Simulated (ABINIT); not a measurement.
# A GW run on CsSnBr3 (Pm-3m) in ABINIT, with inputs changed

A base run on CsSnBr3 (Pm-3m), then changed inputs.

Program: ABINIT 10.8.3. Level of theory: PBE and many-body steps on it, plane waves. Results are calculated unless marked as measured.

### Step 1. The starting structure

Symmetry: Pm-3m, No. 221, cubic system. Conventional cell: a = 5.796 Å, b = 5.796 Å, c = 5.796 Å, α = 90.00°, β = 90.00°, γ = 90.00°. Nearest to Cs lie 12 Br at 4.10 Å. Nearest to Sn lie 6 Br at 2.90 Å. Br has 2 Sn at 2.90 Å and 4 Cs at 4.10 Å nearest. Farther neighbours and most contacts between anions are not listed.

 The runs that relaxed it are not among those shown. Spin-orbit coupling is left out unless a step names it.

### Step 2. Screening, 2×2×2 mesh, 161 bands, screening to 108.8 eV

This step: ABINIT 10.8.3; RPA screening on PBE, plane waves, norm-conserving pseudopotentials.

The RPA dielectric matrix is built and inverted for each q.

Contents of run.abi:

```
acell 3*1.0 Angstrom
rprim 
  5.795600000000 0.000000000000 0.000000000000
  0.000000000000 5.795600000000 0.000000000000
  0.000000000000 0.000000000000 5.795600000000
ntypat 3
znucl 55 50 35
natom 5
typat 1 2 3 3 3
xred 
  0.000000000000 0.000000000000 0.000000000000
  0.500000000000 0.500000000000 0.500000000000
  0.500000000000 0.000000000000 0.500000000000
  0.500000000000 0.500000000000 0.000000000000
  0.000000000000 0.500000000000 0.500000000000
pp_dirpath "pseudos"
pseudos "Cs.upf, Sn.upf, Br.upf"
ecut 38
ngkpt 2 2 2
nshiftk 1
shiftk 0 0 0
kptopt 1
chksymbreak 0
istwfk *1
occopt 1
irdwfk 1
optdriver 3
nband 161
ecuteps 4
inclvkb 2
awtr 1
symchi 1
indata_prefix "in"
outdata_prefix "out"
tmpdata_prefix "tmp"
```

Command:

```console
$ OMP_NUM_THREADS=1 mpirun -n 8 abinit run.abi > log
```

The program printed:

```text
.Version 10.8.3 of ABINIT. v10.8.2 released Aug 2026.

 Symmetries : space group Pm -3 m (#221); Bravais cP (primitive cubic)
[... echo of the input left out ...]
== DATASET  1 ==================================================================
-   mpi_nproc: 8, omp_nthreads: 1 (-1 if OMP is not activated)

--- !DatasetInfo
iteration_state: {dtset: 1, }
dimensions: {natom: 5, nkpt: 4, mband: 161, nsppol: 1, nspinor: 1, nspden: 1, mpw: 14832, }
cutoff_energies: {ecut:  38.0, pawecutdg:  -1.0, }
electrons: {nelect:   8.20000000E+01, charge:   0.00000000E+00, occopt:   1.00000000E+00, tsmear:   1.00000000E-02, }

 SCREENING: Calculation of the susceptibility and dielectric matrices

 Based on a program developped by R.W. Godby, V. Olevano, G. Onida, and L. Reining.
 Incorporated in ABINIT by V. Olevano, G.-M. Rignanese, and M. Torrent.
.Using double precision arithmetic ; gwpc =  8

[... cell and pseudopotentials left out ...]
--------------------------------------------------------------------------------

 ==== K-mesh for the wavefunctions ====
 Number of points in the irreducible wedge :     4
[... list of points left out ...]
 Together with 48 symmetry operations and time-reversal symmetry
 yields     8 points in the full Brillouin Zone.

 ==== Q-mesh for the screening function ====
 Number of points in the irreducible wedge :     4
[... list of points left out ...]
 Together with 48 symmetry operations and time-reversal symmetry
 yields     8 points in the full Brillouin Zone.

 setmesh: FFT mesh size selected  =    45x   45x   45
          total number of points  =        91125

 vcoul_init : cutoff-mode = AUXILIARY_FUNCTION
 q-points for optical limit:   1
     1)      0.000010    0.000020    0.000030

- screening: taking advantage of time-reversal symmetry
- Maximum band index for partially occupied states nbvw = 41
- Remaining bands to be divided among processors   nbcw = 120
- Number of bands treated by each node ~15

 Number of electrons calculated from density =   82.0000; Expected =   82.0000
 average of density, n =  0.062420
 r_s =    1.5639
 omega_plasma =   24.1000 [eV]

 calculating chi0 at frequencies [eV] :
  1    0.000000E+00    0.000000E+00
  2    0.000000E+00    2.409998E+01

--------------------------------------------------------------------------------
  q-point number  1        q = ( 0.000000, 0.000000, 0.000000) [r.l.u.]
--------------------------------------------------------------------------------
[... chi0 elements left out ...]
 For q-point:  0.000010 0.000020 0.000030
  dielectric constant = 231.2270
  dielectric constant without local fields = 307.7363

  Average fulfillment of the sum rule on Im[epsilon] for q-point    1 :     40.87  [%]
[... wings left out ...]
  q-point number  2        q = ( 0.500000, 0.000000, 0.000000) [r.l.u.]
--------------------------------------------------------------------------------
[... chi0 elements left out ...]
  Average fulfillment of the sum rule on Im[epsilon] for q-point    2 :     45.29  [%]

 [... 2 further q-points ...]
```

Wall time 56 s (8 MPI ranks of Arm Neoverse V2, shared host); peak memory 5 GiB.

This step gave:

| Property | Result |
| --- | --- |
| ε∞ with local fields, on this mesh, along the program's q direction | 231.2 |
| the same without local fields | 307.7 |
| plasma frequency | 24.1 eV |
| plane waves in the screening matrix | 485 |

Local fields lower ε∞ by 25 %. The value itself is an artefact of the mesh, where one narrow direct gap carries too much weight.

### Step 3. Base

The self-energy is evaluated for the states that the input lists, and the levels follow from it, in one-shot runs by the linearised quasiparticle equation.

This step: G0W0 on PBE, plane waves, norm-conserving pseudopotentials.

run.abi: that of step 2 with these lines changed.

```diff
@@ -26,8 +26,17 @@
 irdwfk 1
-optdriver 3
+optdriver 4
 nband 161
+gwcalctyp 0
+ecutsigx 38
+symsigma 1
+nkptgw 2
+kptgw 
+  0.5000000000 0.5000000000 0.5000000000
+  0.0000000000 0.0000000000 0.0000000000
+bdgw 
+  38 44
+  39 44
 ecuteps 4
-inclvkb 2
-awtr 1
-symchi 1
+irdscr 1
+ppmodel 1
 indata_prefix "in"
```

The program printed:

```text
.Version 10.8.3 of ABINIT. v10.8.2 released Aug 2026.

 Symmetries : space group Pm -3 m (#221); Bravais cP (primitive cubic)
[... echo of the input left out ...]
== DATASET  1 ==================================================================
-   mpi_nproc: 8, omp_nthreads: 1 (-1 if OMP is not activated)

--- !DatasetInfo
iteration_state: {dtset: 1, }
dimensions: {natom: 5, nkpt: 4, mband: 161, nsppol: 1, nspinor: 1, nspden: 1, mpw: 14832, }
cutoff_energies: {ecut:  38.0, pawecutdg:  -1.0, }
electrons: {nelect:   8.20000000E+01, charge:   0.00000000E+00, occopt:   1.00000000E+00, tsmear:   1.00000000E-02, }

 SIGMA: Calculation of the GW corrections

 Based on a program developped by R.W. Godby, V. Olevano, G. Onida, and L. Reining.
 Incorporated in ABINIT by V. Olevano, G.-M. Rignanese, and M. Torrent.
.Using double precision arithmetic ; gwpc =  8

[... cell and pseudopotentials left out ...]
--------------------------------------------------------------------------------

 ==== K-mesh for the wavefunctions ====
 Number of points in the irreducible wedge :     4
[... list of points left out ...]
 Together with 48 symmetry operations and time-reversal symmetry
 yields     8 points in the full Brillouin Zone.

 ==== Q-mesh for screening function ====
 Number of points in the irreducible wedge :     4
[... list of points left out ...]
 Together with 48 symmetry operations and time-reversal symmetry
 yields     8 points in the full Brillouin Zone.

 vcoul_init : cutoff-mode = AUXILIARY_FUNCTION
 q-points for optical limit:   1
     1)      0.000010    0.000020    0.000030
 setmesh: FFT mesh size selected  =    64x   64x   64
          total number of points  =       262144

 Number of electrons calculated from density =   82.0000; Expected =   82.0000
 average of density, n =  0.062420
 r_s =    1.5639
 omega_plasma =   24.1000 [eV]

 === KS Band Gaps ===
  >>>> For spin  1
   Minimum direct gap =   0.3837 [eV], located at k-point      :   0.5000  0.5000  0.5000
   Fundamental gap    =   0.3837 [eV], Top of valence bands at :   0.5000  0.5000  0.5000
                                       Bottom of conduction at :   0.5000  0.5000  0.5000
 SIGMA fundamental parameters:
 PLASMON POLE MODEL  1
 number of plane-waves for SigmaX                14771
 number of plane-waves for SigmaC and W            485
 number of plane-waves for wavefunctions         14771
 number of bands                                   161
 number of independent spin polarizations            1
 number of spinorial components                      1
 number of k-points in IBZ                           4
 number of q-points in IBZ                           4
 number of symmetry operations                      48
 number of k-points in BZ                            8
 number of q-points in BZ                            8
 number of frequencies for dSigma/dE                 9
 frequency step for dSigma/dE [eV]                0.25
 number of omega for Sigma on real axis              0
 max omega for Sigma on real axis  [eV]           0.00
 zcut for avoiding poles [eV]                     0.10

 EPSILON^-1 parameters (SCR file):
 dimension of the eps^-1 matrix on file            485
 dimension of the eps^-1 matrix used               485
 number of plane-waves for wavefunctions         14771
 number of bands                                   161
 number of q-points in IBZ                           4
 number of frequencies                               2
 number of real frequencies                          1
 number of imag frequencies                          1

 matrix elements of self-energy operator (all in [eV])

 Perturbative Calculation

--- !SelfEnergy_ee
iteration_state: {dtset: 1, }
kpoint     : [   0.500,    0.500,    0.500, ]
spin       : 1
KS_gap     :    0.384
QP_gap     :    1.563
Delta_QP_KS:    1.179
data: !SigmaeeData |
     Band     E0 <VxcDFT>   SigX SigC(E0)      Z dSigC/dE  Sig(E)    E-E0       E
       38   0.597 -14.602 -19.611   3.299   0.782  -0.279 -15.938  -1.336  -0.740
       39   0.597 -14.602 -19.611   3.299   0.782  -0.279 -15.938  -1.336  -0.740
       40   0.597 -14.602 -19.611   3.299   0.782  -0.279 -15.938  -1.336  -0.740
       41   3.254 -15.673 -18.228   1.838   0.794  -0.259 -16.243  -0.570   2.684
       42   3.638 -10.749  -6.776  -3.216   0.804  -0.244 -10.140   0.609   4.247
       43   3.638 -10.749  -6.776  -3.216   0.804  -0.244 -10.140   0.609   4.247
[...]
--- !SelfEnergy_ee
iteration_state: {dtset: 1, }
kpoint     : [   0.000,    0.000,    0.000, ]
spin       : 1
KS_gap     :    5.156
QP_gap     :    6.524
Delta_QP_KS:    1.368
data: !SigmaeeData |
     Band     E0 <VxcDFT>   SigX SigC(E0)      Z dSigC/dE  Sig(E)    E-E0       E
[...]
42   5.376  -6.607  -3.115  -3.390   0.835  -0.197  -6.522   0.086   5.462
       43   6.376  -6.599  -2.930  -3.318   0.835  -0.197  -6.306   0.293   6.669
       44   6.376  -6.599  -2.930  -3.318   0.835  -0.197  -6.306   0.293   6.669

== END DATASET(S) ==============================================================
================================================================================

 -outvars: echo values of variables after computation  --------
           etotal      0.0000000000E+00
            nband         161
             nkpt           4
          spgroup         221
 [... the other variables as echoed above ...]

 Calculation completed.
```

Run time: 16 s. Hardware: 8 MPI ranks; peak memory 3.1 GiB; 2.1 min of CPU time.

This step gave:

```yaml
g0w0_gap_on_the_points_computed: 1.563 eV
starting_gap_on_the_mesh: 0.3837 eV
k_of_the_valence_top: 0.5, 0.5, 0.5
k_of_the_conduction_bottom: 0.5, 0.5, 0.5
z_at_the_valence_top: 0.794
z_at_the_conduction_bottom: 0.804
least_direct_g0w0_gap_on_the_computed_points: 1.563 eV
```

The gap on the mesh goes from 0.38 eV to 1.56 eV, a correction of +1.18 eV.

### Step 4. No symmetry in the self-energy

run.abi: that of step 3 with these lines changed.

```diff
@@ -30,3 +30,3 @@
 ecutsigx 38
-symsigma 1
+symsigma 0
 nkptgw 2
```

The program printed:

```text
.Version 10.8.3 of ABINIT. v10.8.2 released Aug 2026.

 Symmetries : space group Pm -3 m (#221); Bravais cP (primitive cubic)
[... echo of the input left out ...]
== DATASET  1 ==================================================================
-   mpi_nproc: 8, omp_nthreads: 1 (-1 if OMP is not activated)

--- !DatasetInfo
iteration_state: {dtset: 1, }
dimensions: {natom: 5, nkpt: 4, mband: 161, nsppol: 1, nspinor: 1, nspden: 1, mpw: 14832, }
cutoff_energies: {ecut:  38.0, pawecutdg:  -1.0, }
electrons: {nelect:   8.20000000E+01, charge:   0.00000000E+00, occopt:   1.00000000E+00, tsmear:   1.00000000E-02, }

 SIGMA: Calculation of the GW corrections

 Based on a program developped by R.W. Godby, V. Olevano, G. Onida, and L. Reining.
 Incorporated in ABINIT by V. Olevano, G.-M. Rignanese, and M. Torrent.
.Using double precision arithmetic ; gwpc =  8

[... cell and pseudopotentials left out ...]
--------------------------------------------------------------------------------

 ==== K-mesh for the wavefunctions ====
 Number of points in the irreducible wedge :     4
[... list of points left out ...]
 Together with 48 symmetry operations and time-reversal symmetry
 yields     8 points in the full Brillouin Zone.

 ==== Q-mesh for screening function ====
 Number of points in the irreducible wedge :     4
[... list of points left out ...]
 Together with 48 symmetry operations and time-reversal symmetry
 yields     8 points in the full Brillouin Zone.

 vcoul_init : cutoff-mode = AUXILIARY_FUNCTION
 q-points for optical limit:   1
     1)      0.000010    0.000020    0.000030
 setmesh: FFT mesh size selected  =    64x   64x   64
          total number of points  =       262144

 Number of electrons calculated from density =   82.0000; Expected =   82.0000
[...]
number of omega for Sigma on real axis              0
 max omega for Sigma on real axis  [eV]           0.00
 zcut for avoiding poles [eV]                     0.10

 EPSILON^-1 parameters (SCR file):
 dimension of the eps^-1 matrix on file            485
 dimension of the eps^-1 matrix used               485
 number of plane-waves for wavefunctions         14771
 number of bands                                   161
 number of q-points in IBZ                           4
 number of frequencies                               2
 number of real frequencies                          1
 number of imag frequencies                          1

 matrix elements of self-energy operator (all in [eV])

 Perturbative Calculation

--- !SelfEnergy_ee
iteration_state: {dtset: 1, }
kpoint     : [   0.500,    0.500,    0.500, ]
spin       : 1
KS_gap     :    0.384
QP_gap     :    1.561
Delta_QP_KS:    1.177
data: !SigmaeeData |
     Band     E0 <VxcDFT>   SigX SigC(E0)      Z dSigC/dE  Sig(E)    E-E0       E
       38   0.597 -14.602 -19.611   3.300   0.782  -0.279 -15.938  -1.336  -0.740
       39   0.597 -14.602 -19.611   3.299   0.782  -0.279 -15.938  -1.337  -0.740
       40   0.597 -14.602 -19.611   3.300   0.782  -0.279 -15.938  -1.336  -0.739
[...]
--- !SelfEnergy_ee
iteration_state: {dtset: 1, }
kpoint     : [   0.000,    0.000,    0.000, ]
spin       : 1
KS_gap     :    5.156
QP_gap     :    6.524
Delta_QP_KS:    1.368
data: !SigmaeeData |
     Band     E0 <VxcDFT>   SigX SigC(E0)      Z dSigC/dE  Sig(E)    E-E0       E
[...]
43   6.376  -6.599  -2.930  -3.318   0.835  -0.197  -6.306   0.293   6.669
       44   6.376  -6.599  -2.930  -3.318   0.835  -0.197  -6.306   0.293   6.669

== END DATASET(S) ==============================================================
================================================================================

 -outvars: echo values of variables after computation  --------
           etotal      0.0000000000E+00
            nband         161
             nkpt           4
          spgroup         221
 [... the other variables as echoed above ...]

 Calculation completed.
```

Elapsed: 27 s, on 8 MPI ranks; peak memory 3.5 GiB.

Numbers from this step:

- G0W0 gap on the points computed: 1.561 eV
- starting gap on the mesh: 0.3837 eV
- k of the valence top: 0.5, 0.5, 0.5
- k of the conduction bottom: 0.5, 0.5, 0.5
- Z at the valence top: 0.794
- Z at the conduction bottom: 0.804
- least direct G0W0 gap on the computed points: 1.561 eV

Against G0W0 in ABINIT (2×2×2 mesh, 161 bands, screening to 108.8 eV, Godby-Needs plasmon pole), the gap moves by −0.002 eV.

### Step 5. Broadening of the poles

run.abi: that of step 4 with these lines changed.

```diff
@@ -30,3 +30,3 @@
 ecutsigx 38
-symsigma 0
+symsigma 1
 nkptgw 2
@@ -41,2 +41,3 @@
 ppmodel 1
+zcut 0.01 eV
 indata_prefix "in"
```

The program printed:

```text
.Version 10.8.3 of ABINIT. v10.8.2 released Aug 2026.

 Symmetries : space group Pm -3 m (#221); Bravais cP (primitive cubic)
[... echo of the input left out ...]
== DATASET  1 ==================================================================
-   mpi_nproc: 8, omp_nthreads: 1 (-1 if OMP is not activated)

--- !DatasetInfo
iteration_state: {dtset: 1, }
dimensions: {natom: 5, nkpt: 4, mband: 161, nsppol: 1, nspinor: 1, nspden: 1, mpw: 14832, }
cutoff_energies: {ecut:  38.0, pawecutdg:  -1.0, }
[...]
Band     E0 <VxcDFT>   SigX SigC(E0)      Z dSigC/dE  Sig(E)    E-E0       E
[...]
43   6.376  -6.599  -2.930  -3.318   0.835  -0.197  -6.306   0.293   6.669
       44   6.376  -6.599  -2.930  -3.318   0.835  -0.197  -6.306   0.293   6.669

== END DATASET(S) ==============================================================
================================================================================

 -outvars: echo values of variables after computation  --------
           etotal      0.0000000000E+00
            nband         161
             nkpt           4
          spgroup         221
 [... the other variables as echoed above ...]

 Calculation completed.
```

The job ended after 16 s (8 MPI ranks; peak memory 3.2 GiB; 2.1 min of CPU time).

This step gave:

* G0W0 gap on the points computed: 1.563 eV
* starting gap on the mesh: 0.3837 eV
* k of the valence top: 0.5, 0.5, 0.5
* k of the conduction bottom: 0.5, 0.5, 0.5
* least direct G0W0 gap on the computed points: 1.563 eV

Against G0W0 in ABINIT (2×2×2 mesh, 161 bands, screening to 108.8 eV, Godby-Needs plasmon pole), the gap moves by +0.000 eV.

[end of part 1 of 2]

[Paths, hosts, dates, memory and timing lines, banners, echoed tables and standing remarks are left out of the program output.]

[Logs are printed without paths, hosts, clocks, repeated set-up lines and the standing remarks that a program may print on its own settings, such as how far it seeks lower states.]

[Runs of the session that timed out or met a known fault of the program may be left out.]

[Hosts, paths, dates, database ids (printed as entryN), source tags and the programs' standing remarks are cut or masked in the printed files.]

[G0W0 gaps are taken among the corrected bands and points alone; a level outside them can change the order at an edge.]

[Where the unnamed code stands beside ABINIT at settings called matched, ABINIT's density can come from a denser mesh and the files from another edition; pairs whose starting gaps differed by over 0.03 eV were left out, so agreement reads better than it is.]
